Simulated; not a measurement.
**Structural relaxation of ThI4 (P2_1/c) (120 atoms)**

The cell holds 120 atoms: 24 Th and 96 I. Cell: a = 23.298 Å, b = 16.136 Å, c = 14.283 Å, α = 90.0°, β = 113.8°, γ = 90.0°. It derives from ThI4 (P2_1/c), repeated 3×2×1. ThI4, space group P2_1/c, structure from the Crystallography Open Database, 3 x 2 x 1 conventional cells; every coordinate displaced by a Gaussian of 0.01 A; then relaxed.

* method: Kohn-Sham DFT, PBE, norm-conserving pseudopotentials, plane waves
* program: unnamed code
* settings of one run: cutoff 952.399 eV, 1×1×1 k-mesh, fixed occupations, threads 16, repeats 1×1×1, PAW set nc
* cost: 3 runs, 14 min in all on 16 threads of Arm Neoverse V2, shared host (the runs of this entry)
* notes: One k-point samples the zone, so gaps and level spacings can miss the band edges. Only the Γ point is sampled, in a cell whose shortest periodic width is 13 Å. No spin–orbit coupling is included, so levels derived from the heavy atoms are approximate.
* energy change in the relaxation: -1.114 meV/atom
* r.m.s. displacement: 0.026 Å
* largest displacement: 0.063 Å
* free energy per atom: -1226.9294 eV/atom
* density: 6.002 g/cm³
* pressure: 1.255 GPa
* r.m.s. force component: 0.00269 eV/Å
* spacing of highest filled and lowest empty level: 1.851 eV
* wall time of the 3 DFT runs: 14 min

Relaxation lowers the energy by 1.11 meV/atom and moves atoms by 0.026 Å r.m.s.; the r.m.s. force component goes from 0.074 to 0.0027 eV/Å. By the final cutoffs no bond was broken or made. First to last step the energy falls by 0.134 eV; the largest move, 0.06 Å, is that of I39.

[Hosts, paths, dates, database ids (printed as entryN), source tags and the programs' standing remarks are cut or masked in the printed files.]
